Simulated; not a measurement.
**Quasiparticle gap of SrZrS3 (Pnma)**

How far does one-shot GW move the LDA gap of SrZrS3 (Pnma)?

Calculated with an electronic-structure code; LDA, then G0W0 on it, plane waves, PAW.

**1. The starting structure**

The structure is orthorhombic, space group Pnma (No. 62). The conventional cell has a = 8.504 Å, b = 3.820 Å, c = 13.917 Å, α = 90.00°, β = 90.00°, γ = 90.00°. Sr has 9 S at 3.03 to 3.75 Å nearest. Nearest to Zr lie 6 S at 2.45 to 2.62 Å. S has 2 Zr at 2.56 Å and 3 Sr at 3.11 to 3.35 Å nearest. S has 1 Zr at 2.45 Å and 4 Sr at 3.03 to 3.08 Å nearest. S has 3 Zr at 2.58 to 2.62 Å and 2 Sr at 3.05 to 3.75 Å nearest. Farther neighbours and most contacts between anions are not listed.

Geometry: measured lattice cell, ions relaxed with LDA; the structure entry is the Materials Project's. The runs that relaxed it are not among those shown. The default PAW set here is soft_2. Its files were made with PBE.

**2. Bands along the symmetry lines**

Levels along a band path, at the cheap level, show where the edges lie and whether the meshes to come will hold them.

This step: DFT, LDA, plane waves, PAW.

Input file input.yaml:

```yaml
crystal:
  lattice:
    - [8.504, 0.0, 0.0]
    - [0.0, 3.82, 0.0]
    - [0.0, 0.0, 13.917]
  atoms:
    - { symbol: Sr, position: [0.0639569383, 0.25, 0.1809669861] }
    - { symbol: Sr, position: [0.9360430617, 0.75, 0.8190330139] }
    - { symbol: Sr, position: [0.5639569383, 0.25, 0.3190330139] }
    - { symbol: Sr, position: [0.4360430617, 0.75, 0.6809669861] }
    - { symbol: Zr, position: [0.6733195468, 0.75, 0.0554089213] }
    - { symbol: Zr, position: [0.1733195468, 0.75, 0.4445910787] }
    - { symbol: Zr, position: [0.8266804532, 0.25, 0.5554089213] }
    - { symbol: Zr, position: [0.3266804532, 0.25, 0.9445910787] }
    - { symbol: S, position: [0.6626736242, 0.75, 0.4842720432] }
    - { symbol: S, position: [0.2073510717, 0.25, 0.7845789962] }
    - { symbol: S, position: [0.4866046753, 0.25, 0.1053468256] }
    - { symbol: S, position: [0.9866046753, 0.25, 0.3946531744] }
    - { symbol: S, position: [0.3373263758, 0.25, 0.5157279568] }
    - { symbol: S, position: [0.0133953247, 0.75, 0.6053468256] }
    - { symbol: S, position: [0.1626736242, 0.75, 0.0157279568] }
    - { symbol: S, position: [0.7073510717, 0.25, 0.7154210038] }
    - { symbol: S, position: [0.2926489283, 0.75, 0.2845789962] }
    - { symbol: S, position: [0.7926489283, 0.75, 0.2154210038] }
    - { symbol: S, position: [0.8373263758, 0.25, 0.9842720432] }
    - { symbol: S, position: [0.5133953247, 0.75, 0.8946531744] }
kpoints:
  mp_grid: { grid: [4, 6, 2] }
  band_path:
    path:
      - [[0.0, 0.0, 0.0], [0.5, 0.0, 0.0], [0.5, 0.5, 0.0], [0.0, 0.5, 0.0], [0.0, 0.0, 0.0], [0.0, 0.0, 0.5], [0.5, 0.0, 0.5], [0.5, 0.5, 0.5], [0.0, 0.5, 0.5], [0.0, 0.0, 0.5]]
      - [[0.5, 0.0, 0.0], [0.5, 0.0, 0.5]]
      - [[0.0, 0.5, 0.0], [0.0, 0.5, 0.5]]
      - [[0.5, 0.5, 0.0], [0.5, 0.5, 0.5]]
    npoints: 6
hamiltonian:
  xc: lda
scf:
  occupations: { method: fermi_dirac, width: 0.02 }
  n_extra_bands: 10
output:
  eigenvalues: true
```

Command:

```console
$ dft run input.yaml --threads 32 --pin off --max-ram 129024MiB --backend cuda --events-out ev --progress --plain --runs-dir out --devices 1 --max-vram 157GiB  # rebuilt from the run's record
```

Numbers of over 12 decimals in the logs are rounded to 6 here.

Output:

```text
scf.n_extra_bands = 10 over 80 filled bands (N_el = 160.0): the run solves 90 bands
GPUs: using 1 of 1 available (devices: 1).
Engine: dft, aarch64-unknown-linux-gnu
Pseudopotentials: kind: paw
Pseudopotential: Sr, paw, valence charge 10, recommended cutoff 420 eV (normal), Sr.paw
Pseudopotential: Zr, paw, valence charge 12, recommended cutoff 420 eV (normal), Zr.paw
Pseudopotential: S, paw, valence charge 6, recommended cutoff 420 eV (normal), S.paw
Functional definition: SPW92
  exchange = slater_x
  correlation = pw_c
device memory: the entry about to start is reckoned to put 9.0 GiB on a device that reports 182.5 GiB free (of which the cap on the GPU budget leaves the run 157.0 GiB)
GPU FFT provider: cuFFT
GPU libraries: cuBLAS 13.8.1, cuFFT 12.4.0, cuSOLVER 12.3.2
GPU matrix products: emulated (plane waves: as basis.precision tells), large ones in fixed point in workspaces of 1.00 GiB
Crystal: 20 atoms, lattice volume = 452.098 Å³
Basis set: ecut = 420 eV, 8843 PW (Γ)
Bands: 90, of which v1, the nominal top of the filled ones, is band 80 counted from 1 (79 counted from 0)
Symmetry: 8 space group operations
Space group: Pnma (ITA 62), of the structure as read, at distance tolerance 7.7e-5 Å
k-points: 24 of 48
Non-local potential: Sr, projectors of the file, l = 0: 3, l = 1: 2, l = 2: 2
Non-local potential: Zr, projectors of the file, l = 0: 3, l = 1: 2, l = 2: 2, l = 3: 2
Non-local potential: S, projectors of the file, l = 0: 2, l = 1: 2, l = 2: 2
PAW form: soft (Blöchl's): semilocal exchange-correlation on the pseudo side does not see the compensation charge
PAW frozen core: Sr, regenerated for the run's functional, and the local potential with it (the file was generated under x = pbe(κ = 0.804, μ = 0.219515), c = pbe(β = 0.066725))
PAW frozen core: Zr, regenerated for the run's functional, and the local potential with it (the file was generated under x = pbe(κ = 0.804, μ = 0.219515), c = pbe(β = 0.066725))
PAW frozen core: S, regenerated for the run's functional, and the local potential with it (the file was generated under x = pbe(κ = 0.804, μ = 0.219515), c = pbe(β = 0.066725))
PAW one-centre angular grid: Sr, 110 points (default); XC on 64 Gauss nodes
PAW one-centre angular grid: Zr, 590 points (default); XC on 64 Gauss nodes
PAW one-centre angular grid: S, 110 points (default); XC on 64 Gauss nodes
Initial density: superposition of atomic densities (neutral atoms: chi_scale 0, normalization atom), corrected by the library's trained network
Initial wavefunctions: pseudopotential atomic-orbital guess
GPU buffer pool allocated for 155520 grid points (all kernels)
GPU transforms: local potential and band sums: pruned to the plane-wave sphere, on 60×25×96
Functional: x = slater, c = lda
SCF iter   1: F=—  HF=-40559.200383 eV  |F-HF|=—  |Δ(HF+E_count)|=         —  Δρ=6.20e-3  dr2=2.01e-1  ethr=1.77e-3  ⟨swp⟩=9.1  Hψ=10933  notcnv=0
preconditioner: auto → Resta (q_TF=auto, 2.295 Å⁻¹)  ε∞=5.5  [insulator: Δε(μ)=0.291 eV  Ē_g=9.056 eV  σ=0.020 eV  W_gap=1.00  n_scr=102 (ndim 8)  ℏωp=19.1 eV  f_vac=0.000  D(μ)=0.00/eV (n_scr^D=0)  ε∞_Penn≈5.5]
SCF iter   2: F=—  HF=-40559.164792 eV  |F-HF|=—  |Δ(HF+E_count)|=   3.56e-2  Δρ=2.96e-3  dr2=3.62e-2  ethr=1.25e-4  ⟨swp⟩=2.8  Hψ=3704  notcnv=0  defer=48
SCF iter   3: F=—  HF=-40559.156126 eV  |F-HF|=—  |Δ(HF+E_count)|=   8.67e-3  Δρ=1.20e-3  dr2=7.11e-3  ethr=2.26e-5  ⟨swp⟩=2.4  Hψ=2984  notcnv=0  defer=48
SCF iter   4: F=—  HF=-40559.153916 eV  |F-HF|=—  |Δ(HF+E_count)|=   2.21e-3  Δρ=1.87e-4  dr2=1.80e-4  ethr=4.45e-6  ⟨swp⟩=2.0  Hψ=2964  notcnv=0  defer=48
SCF iter   5: F=—  HF=-40559.154993 eV  |F-HF|=—  |Δ(HF+E_count)|=   1.08e-3  Δρ=4.95e-5  dr2=1.64e-5  ethr=1.12e-7  ⟨swp⟩=2.0  Hψ=4032  notcnv=0  defer=48
SCF iter   6: F=—  HF=-40559.154439 eV  |F-HF|=—  |Δ(HF+E_count)|=   5.54e-4  Δρ=1.44e-5  dr2=1.70e-6  ethr=1.02e-8  ⟨swp⟩=2.0  Hψ=3290  notcnv=0  defer=48
SCF iter   7: F=—  HF=-40559.154439 eV  |F-HF|=—  |Δ(HF+E_count)|=   2.34e-7  Δρ=4.10e-6  dr2=1.37e-7  ethr=1.06e-9  ⟨swp⟩=2.0  Hψ=3200  notcnv=0  defer=48
SCF iter   8: F=-40559.154439 eV  HF=-40559.154439 eV  |F-HF|=2.19e-9  |Δ(HF+E_count)|=   1.18e-8  Δρ=1.30e-6  dr2=8.50e-9  ethr=6.25e-11  ⟨swp⟩=8.7  Hψ=7030  notcnv=0
SCF 1 converged in 8 iterations: F = -40559.154439 eV  dr2 = 8.50e-9
  greatest PAW one-centre occupation: 0.997 electrons in one spin orbital (limit 2), on the Zr atom at site 6 (counted from 0), in its partial waves of l = 0
concurrent solve slots: 26 of 32 are kept, ahead of what memory takes: no pass of the eigensolver takes more rounds on 26
device memory: the entry about to start is reckoned to put 17.0 GiB on a device that reports 182.5 GiB free (of which the cap on the GPU budget leaves the run 157.0 GiB)
NSCF: frozen V_eff on 76 k-points
SCF converged after 8 iterations
Free energy (F): -40559.154439 eV
Harris-Foulkes:  -40559.154439 eV  (|F-HF|=2.19e-9)
Internal energy: -40559.154437 eV  (E = F + TS)
E sigma→0 (E₀):  -40559.154438 eV
Entropy (-TS):   -0.000001 eV (-0.000 meV/atom)
Fermi energy:    8.116412 eV
--- Per-component energies (eV) ---
  E_band       = -910.736826
  E_kinetic    = 3606.656740
  E_local      = -7336.175419  (includes V_loc(G=0)·N_el)
  E_nonlocal   = 1503.102213
  E_hartree    = 2179.918397
  E_xc         = -2492.554472
  E_vxc        = -2474.359956  (∫ρ·V_xc dr)
  E_paw        = -28607.798163  (= ΣΔE_a)
  E_vpaw       = -569.798165  (= ΣTr[D̂ρ^β])
  E_aug_tail   = 0.000101  (compensation charges beyond the density's cutoff)
  E_ewald      = -9416.800351
  E_core_change = 4.496516  (= ΣΔE_core)
  E_smearing   = -0.000001  (= −TS)
  E_closure    = -0.000000  (closes the sum)
  Σ components = -40559.154439   (vs F -40559.154439, Δ=0.00e0)
--- Band table (eV; the first three rows and the last of 24) ---
[... rows of the band table ...]
```

The job ended after 3.3 s (1 × NVIDIA GB200 with 32 threads of Arm Neoverse V2, shared host; peak memory 1.2 GiB).

The column dr2 measures how far the density is from self-consistency, as an energy; F and HF (Harris–Foulkes) agree once it is small.

This step gave:

```yaml
filled_bands: 80
gap: 0.3790 eV
valence_top_at: Γ
conduction_bottom_at: Γ
least_direct_gap: 0.3790 eV
```

The gap is direct, at Γ.

Electronic bands along the path, in eV, zero at the top of the highest nominally filled band:

```csv
point,band 77,band 78,band 79,band 80,band 81,band 82,band 83,band 84
Γ,-0.46,-0.45,-0.22,0.00,0.38,0.71,1.32,1.38
halfway,-0.61,-0.58,-0.46,-0.38,0.55,0.80,1.24,1.25
X,-0.83,-0.83,-0.78,-0.78,0.91,0.91,1.02,1.02
halfway,-0.87,-0.87,-0.72,-0.72,1.46,1.46,1.69,1.69
S,-1.34,-1.34,-1.34,-1.34,1.57,1.57,1.57,1.57
halfway,-1.23,-1.23,-1.20,-1.20,1.41,1.41,1.59,1.59
Y,-1.21,-1.21,-1.11,-1.11,1.30,1.30,1.57,1.57
halfway,-1.17,-0.98,-0.90,-0.73,1.41,1.44,1.81,1.84
Γ,-0.46,-0.45,-0.22,0.00,0.38,0.71,1.32,1.38
halfway,-0.59,-0.50,-0.20,-0.04,0.42,0.65,1.34,1.38
Z,-0.60,-0.60,-0.12,-0.12,0.53,0.53,1.37,1.37
halfway,-0.71,-0.71,-0.37,-0.37,0.66,0.66,1.25,1.25
U,-0.84,-0.84,-0.60,-0.60,0.96,0.96,0.98,0.98
halfway,-0.97,-0.97,-0.76,-0.76,1.53,1.53,1.58,1.58
R,-1.17,-1.17,-1.17,-1.17,1.53,1.53,1.53,1.53
halfway,-1.19,-1.19,-1.15,-1.15,1.45,1.45,1.49,1.49
T,-1.25,-1.25,-1.06,-1.06,1.39,1.39,1.42,1.42
halfway,-0.92,-0.92,-0.77,-0.77,1.41,1.41,1.82,1.82
Z,-0.60,-0.60,-0.12,-0.12,0.53,0.53,1.37,1.37
jump to X,-0.83,-0.83,-0.78,-0.78,0.91,0.91,1.02,1.02
halfway,-0.83,-0.83,-0.67,-0.67,0.93,0.93,1.01,1.01
U,-0.84,-0.84,-0.60,-0.60,0.96,0.96,0.98,0.98
jump to Y,-1.21,-1.21,-1.11,-1.11,1.30,1.30,1.57,1.57
halfway,-1.23,-1.23,-1.09,-1.09,1.33,1.33,1.51,1.51
T,-1.25,-1.25,-1.06,-1.06,1.39,1.39,1.42,1.42
jump to S,-1.34,-1.34,-1.34,-1.34,1.57,1.57,1.57,1.57
```

The electronic bands as a text plot (rows in eV):

```
    1.8 |                   +++                       ++
    1.7 |      ++++      +++ ++         ++          ++
    1.5 |          +++++++++   +          +++++++  +++  ++   + ++
    1.4 |+     ++++   ++ +  +   ++++    ++      ++++  +      ++
    1.3 |++  ++         +       +   +  +
    1.1 |  + ++              ++      + +               +
    1.0 |   +                ++       +                   +++
    0.8 | ++                   +     +
    0.7 |+ +                    ++  +                   ++
    0.5 | +                    +  ++
    0.4 |+                      ++
    0.2 |
    0.1 |
   -0.1 |*                      ***
   -0.2 |**                    *****                    **
   -0.4 | *                         *
   -0.5 |***                 ******  *                 *
   -0.7 |  * ****            *** **** ****              ** **
   -0.8 |****  *            *   ***  **   ***         **  ***
   -0.9 |   *** ***       *****    *** ****         ***   **
   -1.1 |      ****    ***   ***      ********  ****    **  ***
   -1.2 |          *  ****  *                ********* *     ****
   -1.4 |          *** ** **               ***   ***  *      **
   -1.5 |           ***                       ***              **
         Γ  X       S   Y       Γ Z   U       R   T      Z|U|T|SR
```

**3. One-shot GW**

G0W0 replaces the xc potential by the self-energy, built once from these orbitals. Only a window of levels is corrected, while the sums run over the empty bands that the input names.

This step: G0W0 on LDA, plane waves, PAW.

input.yaml, as its differences from that of step 2:

```diff
@@ -27,10 +27,3 @@
 kpoints:
-  mp_grid: { grid: [4, 6, 2] }
-  band_path:
-    path:
-      - [[0.0, 0.0, 0.0], [0.5, 0.0, 0.0], [0.5, 0.5, 0.0], [0.0, 0.5, 0.0], [0.0, 0.0, 0.0], [0.0, 0.0, 0.5], [0.5, 0.0, 0.5], [0.5, 0.5, 0.5], [0.0, 0.5, 0.5], [0.0, 0.0, 0.5]]
-      - [[0.5, 0.0, 0.0], [0.5, 0.0, 0.5]]
-      - [[0.0, 0.5, 0.0], [0.0, 0.5, 0.5]]
-      - [[0.5, 0.5, 0.0], [0.5, 0.5, 0.5]]
-    npoints: 6
+  mp_grid: { grid: [2, 4, 2] }
 hamiltonian:
@@ -38,5 +31,8 @@
 scf:
-  occupations: { method: fermi_dirac, width: 0.02 }
-  n_extra_bands: 10
-output:
-  eigenvalues: true
+  occupations: { method: fixed }
+gw:
+  n_empty_bands: 1349
+  ecut_chi: 120.0
+  qp_bands: [v2, c2]
+  qp_kpoints: band_edges
+  screening: { model: contour_deformation }
```

Output:

```text
GPUs: using 1 of 1 available (devices: 1).
[...]
GPU FFT provider: cuFFT
GPU libraries: cuBLAS 13.8.1, cuFFT 12.4.0, cuSOLVER 12.3.2
[...]
Crystal: 20 atoms, lattice volume = 452.098 Å³
Basis set: ecut = 420 eV, 8843 PW (Γ)
Bands: 100, of which v1, the nominal top of the filled ones, is band 80 counted from 1 (79 counted from 0)
Symmetry: 8 space group operations
[...]
k-points: 12 of 16
[...]
GPU buffer pool allocated for 155520 grid points (all kernels)
[...]
SCF iter   1: F=—  HF=-40559.130774 eV  |F-HF|=—  |Δ(HF+E_count)|=         —  Δρ=6.08e-3  dr2=1.85e-1  ethr=1.77e-3  ⟨swp⟩=5.1  Hψ=4646  notcnv=0  defer=206
[...]
SCF iter   8: F=-40559.086028 eV  HF=-40559.086028 eV  |F-HF|=4.29e-9  |Δ(HF+E_count)|=   1.31e-8  Δρ=1.33e-6  dr2=1.01e-8  ethr=6.25e-11  ⟨swp⟩=14.8  Hψ=6383  notcnv=0
SCF 1 converged in 8 iterations: F = -40559.086028 eV  dr2 = 1.01e-8
[...]
NSCF: frozen V_eff on 12 k-points
the band table was solved once the SCF had ended and its energy, with any forces and stress, was formed, with the checks that follow a solve (4783 applications of the Hamiltonian). They found nothing against the state; the energy, forces and stress were not computed again (output.eigenvalues in the input reference)
[...]
G₀W₀ screening: q 1/12
[... further progress lines ...]
SCF converged after 8 iterations
Free energy (F): -40559.086028 eV
[...]
Internal energy: -40559.086028 eV  (E = F + TS)
E sigma→0 (E₀):  -40559.086028 eV
Fermi energy:    7.930449 eV
[...]
--- Band table (eV; the first three rows and the last of 12) ---
[... rows of the band table ...]
--- G₀W₀: contour deformation, 8 samples at zero and on the imaginary axis and 1 off it, 16 q-points, 1349 empty bands' worth ---
  eigenvalues of the whole cell's RPA ε∞ on this k-mesh (on a slab, of 1 + 4πα/V) = 7.1582, 7.4526, 10.5577; static W/v taken at q = 0 is 0.110547
  bands read: the sum over 1429 bands ends inside a degenerate multiplet in 10 slots, whose members it reads at an even weight; the widest, k=10: bands 1429 to 1432 (counted from 1) at 1/4 each
  gw.qp_kpoints: band_edges: 7 of 12 stored k-points solved, in 1 pass; an edge of the gap read off the rows below is read off those points alone
    valence top: of the k-points left out ik 2 came nearest to being solved in a further pass, in band 80 (counted from 1, as in the quasiparticle table): it holds the edge there only if its correction is more favourable than any solved in that band by at least 0.732 eV; those differ by 0.081 eV
    conduction bottom: of the k-points left out ik 3 came nearest to being solved in a further pass, in band 82 (counted from 1, as in the quasiparticle table): it holds the edge there only if its correction is more favourable than any solved in that band by at least 1.019 eV; those differ by 0.091 eV
    ik  band        ε_KS         Σx   Σc(E_QP)       V_xc       Z   E_QP_lin       E_QP  E_QP is
     0    79      7.7069   -17.7112     1.7276   -15.6203  0.7355     7.3394     7.3436  root
     0    80      7.9304   -18.0322     1.6489   -16.0246  0.7396     7.5683     7.5717  root
     0    81      8.3034    -8.6500    -4.2500   -13.5006  0.7616     8.9113     8.9040  root
     0    82      8.6335    -9.6807    -4.3039   -14.5686  0.7496     9.2248     9.2176  root
     1    79      7.8108   -17.8220     1.6622   -15.8032  0.7379     7.4507     7.4541  root
     1    80      7.8108   -17.8220     1.6622   -15.8032  0.7379     7.4507     7.4541  root
     1    81      8.4491    -9.0693    -4.2938   -13.9613  0.7568     9.0556     9.0474  root
     1    82      8.4491    -9.0693    -4.2938   -13.9613  0.7568     9.0556     9.0474  root
     4    79      6.8240   -18.1097     2.1404   -15.5320  0.7312     6.3812     6.3867  root
     4    80      6.8240   -18.1097     2.1404   -15.5320  0.7312     6.3812     6.3867  root
     4    81      9.2262    -9.8826    -4.5079   -15.0360  0.7497     9.8820     9.8717  root
     4    82      9.2262    -9.8826    -4.5079   -15.0360  0.7497     9.8820     9.8717  root
     5    79      6.8678   -17.7242     2.0804   -15.2261  0.7285     6.4451     6.4502  root
     5    80      6.8678   -17.7242     2.0804   -15.2261  0.7285     6.4451     6.4502  root
     5    81      9.3178    -9.8782    -4.6228   -15.1688  0.7481     9.9972     9.9856  root
     5    82      9.3178    -9.8782    -4.6228   -15.1688  0.7481     9.9972     9.9856  root
     6    79      7.1470   -17.8609     1.8143   -15.6560  0.7388     6.7527     6.7564  root
     6    80      7.1470   -17.8609     1.8143   -15.6560  0.7388     6.7527     6.7564  root
     6    81      8.8337    -9.3610    -4.6248   -14.6392  0.7491     9.4976     9.4870  root
     6    82      8.8337    -9.3610    -4.6248   -14.6392  0.7491     9.4976     9.4870  root
     7    79      7.3289   -18.1595     1.8748   -15.8751  0.7410     6.9156     6.9192  root
     7    80      7.3289   -18.1595     1.8748   -15.8751  0.7410     6.9156     6.9192  root
     7    81      8.8835    -9.5710    -4.6501   -14.8737  0.7459     9.5465     9.5362  root
     7    82      8.8835    -9.5710    -4.6501   -14.8737  0.7459     9.5465     9.5362  root
     8    79      7.2068   -17.8792     1.9072   -15.5653  0.7367     6.7961     6.8002  root
     8    80      7.2068   -17.8792     1.9072   -15.5653  0.7367     6.7961     6.8002  root
     8    81      9.3826   -10.0139    -4.6975   -15.3861  0.7456    10.0692    10.0573  root
     8    82      9.3826   -10.0139    -4.6975   -15.3861  0.7456    10.0692    10.0573  root
```

It took 51 s on 1 × NVIDIA GB200 with 32 threads; peak memory 7.6 GiB.

Numbers from this step:

| Quantity | Value |
| --- | --- |
| bands summed | 1429 |
| RPA ε∞ on this mesh (eigenvalues) | 7.158, 7.453, 10.56 |
| plane waves in the screening matrix | 1349 |
| q-points in the mesh | 16 |
| G0W0 gap on the mesh | 1.332 eV |
| k of the valence top | 0, 0, 0 |
| k of the conduction bottom | 0, 0, 0 |
| starting gap on the mesh | 0.3730 eV |
| Z at the valence top | 0.7396 |
| Z at the conduction bottom | 0.7616 |
| least direct G0W0 gap on the computed points | 1.332 eV |

The gap on the mesh goes from 0.37 eV to 1.33 eV, a correction of +0.96 eV. Between the two edge states, bare exchange in place of the xc potential would open the gap by 6.86 eV, and correlation takes back 5.90 eV.

Limits: finite bands, cutoff and mesh; no spin-orbit coupling; coarse k mesh. v1 is the top filled band, c1 the lowest empty one. The levels before and after the correction (eV, zero at the valence-band top of each column):

|  | conduction bottom | valence top |
| --- | --- | --- |
| Kohn-Sham | 0.37 | 0.00 |
| G0W0 | 1.33 | 0.00 |

```
           level  occupation  energy (eV)
Kohn-Sham   Γ v2           2       -0.224
Kohn-Sham   Γ v1           2        0.000
Kohn-Sham   Γ c1           0        0.373
Kohn-Sham   Γ c2           0        0.703
     G0W0   Γ v2           2       -0.228
     G0W0   Γ v1           2        0.000
     G0W0   Γ c1           0        1.332
     G0W0   Γ c2           0        1.646
```

How the two edges are built up, in eV (the quasiparticle level is the starting level plus Σx plus Σc less Vxc):

| run | edge | start | Σx | Σc | Vxc | Z | QP |
| --- | --- | --- | --- | --- | --- | --- | --- |
| G0W0 | valence top | 7.93 | -18.03 | 1.65 | -16.02 | 0.74 | 7.57 |
| G0W0 | conduction bottom | 8.30 | -8.65 | -4.25 | -13.50 | 0.76 | 8.90 |

(Continued in part 2 of 2.)

[Paths, hosts, dates, memory and timing lines, banners, echoed tables and standing remarks are left out of the program output.]

[Logs are printed without paths, hosts, clocks, repeated set-up lines and the standing remarks that a program may print on its own settings, such as how far it seeks lower states.]

[Runs of the session that timed out or met a known fault of the program may be left out.]

[Cells called generated may have been cut or substituted from an entry of the Crystallography Open Database or the Materials Project.]

[Hosts, paths, dates, database ids (printed as entryN), source tags and the programs' standing remarks are cut or masked in the printed files.]
